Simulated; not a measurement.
# From HSE06 to G0W0: HfNCl (layers cut from the bulk crystal)

How far does one-shot GW move the HSE06 gap of HfNCl (layers cut from the bulk crystal)?

Main program and level: unnamed code; HSE06, then G0W0 on it, plane waves, PAW.

### 1. The starting structure

The cell holds 6 atoms: 2 Cl, 2 Hf and 2 N. Its edges and angles: a = 3.575 Å, b = 3.575 Å, c = 35.700 Å, α = 90.0°, β = 90.0°, γ = 120.0°. It derives from HfNCl. Vacuum lies along c.

The structure was relaxed with PBE-D3(BJ). The runs that relaxed it are not among those shown. Spin-orbit coupling is left out unless a step names it. The Coulomb interaction is cut off across the vacuum.

The logs state that the PAW files were generated under PBE.

### 2. The starting point: HSE06

HSE06 mixes in a quarter of exact exchange at short range.

This step: DFT, HSE06, plane waves, PAW; PAW set soft_1.

The input, input.yaml:

```yaml
crystal:
  lattice:
    - [3.5745666342, 0.0, 0.0]
    - [-1.7872833171, 3.0956655128, 0.0]
    - [0.0, 0.0, 35.7]
  atoms:
    - { symbol: Cl, position: [0.6085988833, 0.3914011167, 0.4126051116] }
    - { symbol: Hf, position: [0.9419322167, 0.0580677833, 0.4633982481] }
    - { symbol: "N", position: [0.27526555, 0.72473445, 0.4759285467] }
    - { symbol: "N", position: [0.9419322167, 0.0580677833, 0.5240714533] }
    - { symbol: Hf, position: [0.27526555, 0.72473445, 0.5366017519] }
    - { symbol: Cl, position: [0.6085988833, 0.3914011167, 0.5873948884] }
  periodic: [true, true, false]
kpoints:
  mp_grid: { grid: [6, 6, 1] }
  band_path:
    path:
      - [0.0, 0.0, 0.0]
      - [0.5, 0.0, 0.0]
      - [0.3333333333, 0.3333333333, 0.0]
      - [0.05, 0.0, 0.0]
    npoints: 1
hamiltonian:
  xc: hse06
  pseudopotentials: { kind: paw, paw: { folder: soft_1 } }
scf:
  occupations: { method: fixed }
  n_extra_bands: 6
  convergence: { dr2_threshold: 1.0e-10 }
output:
  eigenvalues: true
```

The run is started by

```sh
dft run input.yaml --threads 4 --pin off --max-ram 17510MiB --backend cpu --events-out ev --progress --plain --runs-dir out
```

Numbers of over 12 decimals in the logs are rounded to 6 here.

The log of the run:

```text
scf.n_extra_bands = 6 over 38 filled bands (N_el = 76.0): the run solves 44 bands
Engine: dft, aarch64-unknown-linux-gnu
Pseudopotentials: kind: paw
Pseudopotential: Cl, paw, valence charge 7, recommended cutoff 420 eV (normal), soft_1/Cl.paw
Pseudopotential: Hf, paw, valence charge 26, recommended cutoff 420 eV (normal), soft_1/Hf.paw
Pseudopotential: N, paw, valence charge 5, recommended cutoff 420 eV (normal), soft_1/N.paw
Functional definition: HSE06
  parameter a = 0.25
  parameter omega = 0.11/bohr
  exchange = pbe_x - a*pbe_x_sr(omega) + a*exact_x_sr(omega)
  correlation = pbe_c
davidson cushion auto → on  (no smearing: the cushion is to keep the highest requested band from converging to the state above it; pin scf.eigensolver.cushion to override)
Crystal: 6 atoms, lattice volume = 395.044 Å³
Basis set: ecut = 420 eV, 7613 PW (Γ)
Bands: 44, of which v1, the nominal top of the filled ones, is band 38 counted from 1 (37 counted from 0)
Symmetry: 12 space group operations
Space group: P-3m1 (ITA 164), of the structure as read, at distance tolerance 7.3e-5 Å
k-points: 7 of 36
Non-local potential: Cl, projectors of the file, l = 0: 2, l = 1: 2, l = 2: 1
Non-local potential: Hf, projectors of the file, l = 0: 3, l = 1: 2, l = 2: 2, l = 3: 3
Non-local potential: N, projectors of the file, l = 0: 2, l = 1: 2, l = 2: 1
PAW form: soft (Blöchl's): semilocal exchange-correlation on the pseudo side does not see the compensation charge
PAW frozen core: Cl, regenerated for the run's functional, and the local potential with it (the file was generated under x = pbe(κ = 0.804, μ = 0.219515), c = pbe(β = 0.066725))
PAW frozen core: Hf, regenerated for the run's functional, and the local potential with it (the file was generated under x = pbe(κ = 0.804, μ = 0.219515), c = pbe(β = 0.066725))
PAW frozen core: N, regenerated for the run's functional, and the local potential with it (the file was generated under x = pbe(κ = 0.804, μ = 0.219515), c = pbe(β = 0.066725))
PAW one-centre angular grid: Cl, 110 points (default); XC on 64 Gauss nodes
PAW one-centre angular grid: Hf, 590 points (default); XC on 64 Gauss nodes
PAW one-centre angular grid: N, 110 points (default); XC on 64 Gauss nodes
Initial density: superposition of atomic densities (neutral atoms: chi_scale 0, normalization atom)
Initial wavefunctions: pseudopotential atomic-orbital guess
Functional: x = pbe(κ = 0.804, μ = 0.219515), c = pbe(β = 0.066725), warm-up for x = pbe(κ = 0.804, μ = 0.219515) + 0.25 (exact − pbe) at short range (hse, ω = 0.207870 Å⁻¹), c = pbe(β = 0.066725); HSE06 as pw.x's `hse` composes it (authors' and Libxc's form: `xc: wpbeh`)
iter 1 solved again at ethr=3.70e-2 eV; its pass at ethr=1.00e-1 eV (dr2=2.81e1 eV) is discarded
SCF iter   1: F=—  HF=-34389.447118 eV  |F-HF|=—  |Δ(HF+E_count)|=         —  Δρ=7.22e-2  dr2=2.82e1  ethr=3.70e-2  ⟨swp⟩=2.3  Hψ=1518  notcnv=0
preconditioner: auto → none  [insulator: Δε(μ)=2.878 eV  Ē_g=16.291 eV  n_scr=52 (ndim 8)  ℏωp=15.9 eV  f_vac=0.739]
SCF iter   2: F=—  HF=-34387.427464 eV  |F-HF|=—  |Δ(HF+E_count)|=    2.02e0  Δρ=7.03e-2  dr2=2.55e1  ethr=3.70e-2  ⟨swp⟩=5.0  Hψ=812  notcnv=0
iter 3 solved again at ethr=1.26e-3 eV; its pass at ethr=3.35e-2 eV (dr2=9.54e-1 eV) is discarded
SCF iter   3: F=—  HF=-34382.500874 eV  |F-HF|=—  |Δ(HF+E_count)|=    4.93e0  Δρ=1.28e-2  dr2=9.83e-1  ethr=1.26e-3  ⟨swp⟩=3.3  Hψ=1506  notcnv=0
SCF iter   4: F=—  HF=-34382.346615 eV  |F-HF|=—  |Δ(HF+E_count)|=   1.54e-1  Δρ=8.06e-3  dr2=1.53e-1  ethr=1.26e-3  ⟨swp⟩=3.3  Hψ=737  notcnv=0
SCF iter   5: F=—  HF=-34382.354899 eV  |F-HF|=—  |Δ(HF+E_count)|=   8.28e-3  Δρ=3.07e-3  dr2=5.63e-2  ethr=2.02e-4  ⟨swp⟩=4.0  Hψ=870  notcnv=0
SCF iter   6: F=—  HF=-34382.340467 eV  |F-HF|=—  |Δ(HF+E_count)|=   1.44e-2  Δρ=9.31e-4  dr2=6.18e-3  ethr=7.41e-5  ⟨swp⟩=3.0  Hψ=730  notcnv=0
SCF iter   7: F=—  HF=-34382.339694 eV  |F-HF|=—  |Δ(HF+E_count)|=   7.73e-4  Δρ=4.17e-4  dr2=1.24e-3  ethr=8.13e-6  ⟨swp⟩=4.1  Hψ=986  notcnv=0
SCF iter   8: F=-34382.339328 eV  HF=-34382.339468 eV  |F-HF|=1.40e-4  |Δ(HF+E_count)|=   2.25e-4  Δρ=1.53e-4  dr2=1.65e-4  ethr=1.63e-6  ⟨swp⟩=3.1  Hψ=711  notcnv=0
SCF 1 stopped early in 8 iterations: F = -34382.339328 eV  dr2 = 1.65e-4
  greatest PAW one-centre occupation: 0.999 electrons in one spin orbital (limit 2), on the Hf atom at site 4 (counted from 0), in its partial waves of l = 0
Initial density: handed on by an earlier stage of this run
Initial wavefunctions: those handed on with the density
Functional: x = pbe(κ = 0.804, μ = 0.219515) + 0.25 (exact − pbe) at short range (hse, ω = 0.207870 Å⁻¹), c = pbe(β = 0.066725); HSE06 as pw.x's `hse` composes it (authors' and Libxc's form: `xc: wpbeh`)
Exchange kernel: α = 0.2500, screened, ω = 0.2079 Å⁻¹, Wigner–Seitz truncation, v(0) = 1046.2465 eV·Å³, q-mesh 6×6×1, nearest image of the exchange supercell L = 21.45 Å, pair-density grid 24×24×240, without the augmentation charges, whose exchange is taken in its separable form by FFT convolution over the k-point mesh (the finest that the files' search goes to), smooth part of the exact exchange by density-matrix convolution
Frozen-core exchange: fock
[...]
preconditioner: auto → none  [insulator: Δε(μ)=3.450 eV  Ē_g=15.974 eV  n_scr=52 (ndim 8)  ℏωp=14.5 eV  f_vac=0.742]
[...]
SCF iter   6: F=—  HF=-34384.504708 eV  |F-HF|=—  |Δ(HF+E_count)|=   7.16e-4  Δρ=1.78e-4  dr2=1.77e-4  ethr=1.86e-8  ⟨swp⟩=5.9  Hψ=1293  notcnv=0
SCF iter   7: F=-34384.504654 eV  HF=-34384.504655 eV  |F-HF|=1.42e-6  |Δ(HF+E_count)|=   5.30e-5  Δρ=1.74e-5  dr2=3.61e-6  ethr=1.86e-8  ⟨swp⟩=4.3  Hψ=1067  notcnv=0
SCF 2 stopped early in 7 iterations: F = -34384.504654 eV  dr2 = 3.61e-6
  greatest PAW one-centre occupation: 1.001 electrons in one spin orbital (limit 2), on the Hf atom at site 4 (counted from 0), in its partial waves of l = 0
hybrid outer 1: dexx = +3.453e-2 eV, tail = 1.76e-3 eV
Exchange kernel: α = 0.2500, screened, ω = 0.2079 Å⁻¹, Wigner–Seitz truncation, v(0) = 1046.2465 eV·Å³, q-mesh 6×6×1, nearest image of the exchange supercell L = 21.45 Å, pair-density grid 24×24×240, without the augmentation charges, whose exchange is taken in its separable form by FFT convolution over the k-point mesh (the finest that the files' search goes to), smooth part of the exact exchange by density-matrix convolution
Frozen-core exchange: fock
SCF iter   1: F=—  HF=-34384.503735 eV  |F-HF|=—  |Δ(HF+E_count)|=         —  Δρ=4.54e-5  dr2=5.48e-6  ethr=1.16e-5  ⟨swp⟩=2.1  Hψ=680  notcnv=0
preconditioner: auto → none  [insulator: Δε(μ)=3.377 eV  Ē_g=15.681 eV  n_scr=52 (ndim 8)  ℏωp=14.5 eV  f_vac=0.742]
SCF iter   2: F=—  HF=-34384.503743 eV  |F-HF|=—  |Δ(HF+E_count)|=   8.33e-6  Δρ=1.94e-5  dr2=1.12e-6  ethr=6.50e-9  ⟨swp⟩=6.1  Hψ=1281  notcnv=0
SCF iter   3: F=—  HF=-34384.503743 eV  |F-HF|=—  |Δ(HF+E_count)|=   3.43e-7  Δρ=7.71e-6  dr2=1.59e-7  ethr=1.21e-9  ⟨swp⟩=3.3  Hψ=908  notcnv=0
SCF iter   4: F=—  HF=-34384.503743 eV  |F-HF|=—  |Δ(HF+E_count)|=   6.18e-7  Δρ=2.76e-6  dr2=3.09e-8  ethr=1.28e-10  ⟨swp⟩=6.7  Hψ=1128  notcnv=0  defer=3
iter 5 solved again at ethr=3.39e-12 eV; its pass at ethr=3.79e-11 eV (dr2=2.58e-9 eV) is discarded
SCF iter   5: F=—  HF=-34384.503743 eV  |F-HF|=—  |Δ(HF+E_count)|=   8.25e-9  Δρ=6.00e-7  dr2=3.61e-9  ethr=3.39e-12  ⟨swp⟩=3.1  Hψ=1599  notcnv=0
SCF iter   6: F=—  HF=-34384.503743 eV  |F-HF|=—  |Δ(HF+E_count)|=   1.31e-8  Δρ=3.16e-7  dr2=8.67e-10  ethr=3.33e-12  ⟨swp⟩=7.0  Hψ=988  notcnv=0  defer=15
SCF iter   7: F=-34384.503743 eV  HF=-34384.503743 eV  |F-HF|=3.64e-11  |Δ(HF+E_count)|=  2.62e-10  Δρ=7.30e-8  dr2=8.09e-11  ethr=1.92e-12 (applied; sched 1.10e-12)  ⟨swp⟩=4.7  Hψ=816  notcnv=0  defer=3
SCF 3 converged in 7 iterations: F = -34384.503743 eV  dr2 = 8.09e-11
hybrid outer 2: dexx = +3.754e-6 eV, tail = 1.78e-7 eV, Δε = 7.26e-3 eV (about 2.45e-4 eV left of the loop's levels)
NSCF: frozen V_eff on 4 k-points
hybrid SCF converged: 2 outer / 14 inner (+8 warm-up), last move |dexx| = 3.75e-6 eV, tail = 1.78e-7 eV
Stability not checked: this state was not tested for a lower state beside it, because the functional holds exact exchange (a hybrid, or Hartree-Fock), whose exchange loop this test does not read (fock_operator; see scf.lower_state_search)
Free energy (F): -34384.503743 eV
Frozen-core exchange: fock
Harris-Foulkes:  -34384.503743 eV  (|F-HF|=3.64e-11)
Internal energy: -34384.503743 eV  (E = F + TS)
E sigma→0 (E₀):  -34384.503743 eV
Fermi energy:    -7.437041 eV
--- Per-component energies (eV) ---
  E_band       = -1777.306730
  E_kinetic    = 1369.965490
  E_local      = -338352.431345  (includes V_loc(G=0)·N_el)
  E_nonlocal   = 225.498436
  E_hartree    = 168094.168262
  E_xc         = -689.706961
  E_vxc        = -708.417490  (∫ρ·V_xc dr)
  E_exx        = -288.461060  (= α·E_x^exact, valence–valence)
  E_paw        = -16836.890601  (= ΣΔE_a)
  E_vpaw       = 76.663321  (= ΣTr[D̂ρ^β])
  E_aug_tail   = 0.002011  (compensation charges beyond the density's cutoff)
  E_ewald      = 152091.314154
  E_core_change = 2.037871  (= ΣΔE_core)
  E_smearing   = -0.000000  (= −TS)
  E_closure    = -0.000000  (closes the sum)
  Σ components = -34384.503743   (vs F -34384.503743, Δ=7.28e-12)
--- Band table (eV; the first three rows and the last of 7) ---
  k-point 0: bands = [... 34 lower, -8.9285, -8.8986, -8.8986, -7.4370, -2.7102, -2.7102, -2.4427, -1.4942, ... 2 higher]
  k-point 1: bands = [... 34 lower, -9.2987, -9.2889, -8.9215, -7.6108, -2.5887, -2.5340, -2.0270, -1.2586, ... 2 higher]
  k-point 2: bands = [... 34 lower, -9.5987, -9.1020, -8.7067, -8.0366, -2.2319, -2.1499, -1.5918, -0.8568, ... 2 higher]
  k-point 6: bands = [... 34 lower, -9.8980, -8.9084, -8.9084, -7.7026, -4.0591, -2.7177, -0.7911, -0.7911, ... 2 higher]
  the weakly bound empty levels are not read free of the cell's end (exact_exchange)
```

Wall time 1.9 min (4 threads of Arm Neoverse V2, shared host); peak memory 6.4 GiB; 7 min of CPU time.

The column dr2 measures how far the density is from self-consistency, as an energy; F and HF (Harris–Foulkes) agree once it is small.

Numbers from this step:

```yaml
gap: 3.378 eV
valence_top_at: Γ
conduction_bottom_at: K
least_direct_gap: 3.644 eV
cell_height: 35.7 Å
thickness_between_outer_atoms: 6.240 Å
ionisation_potential_top_face: 7.437 eV
electron_affinity_top_face: 4.059 eV
exact_exchange_fraction: 0.25
```

Over mesh and listed points the gap is 3.378 eV, from k = Γ to k = (0.333, 0.333, 0.000). The least direct gap found is 3.644 eV, at k = (0.333, 0.333, 0.000).

(Part 1 of 2 ends here.)

[Paths, hosts, dates, memory and timing lines, banners, echoed tables and standing remarks are left out of the program output.]

[Logs are printed without paths, hosts, clocks, repeated set-up lines and the standing remarks that a program may print on its own settings, such as how far it seeks lower states.]

[Runs of the session that timed out or met a known fault of the program may be left out.]

[Cells called generated may have been cut or substituted from an entry of the Crystallography Open Database or the Materials Project.]

[Hosts, paths, dates, database ids (printed as entryN), source tags and the programs' standing remarks are cut or masked in the printed files.]
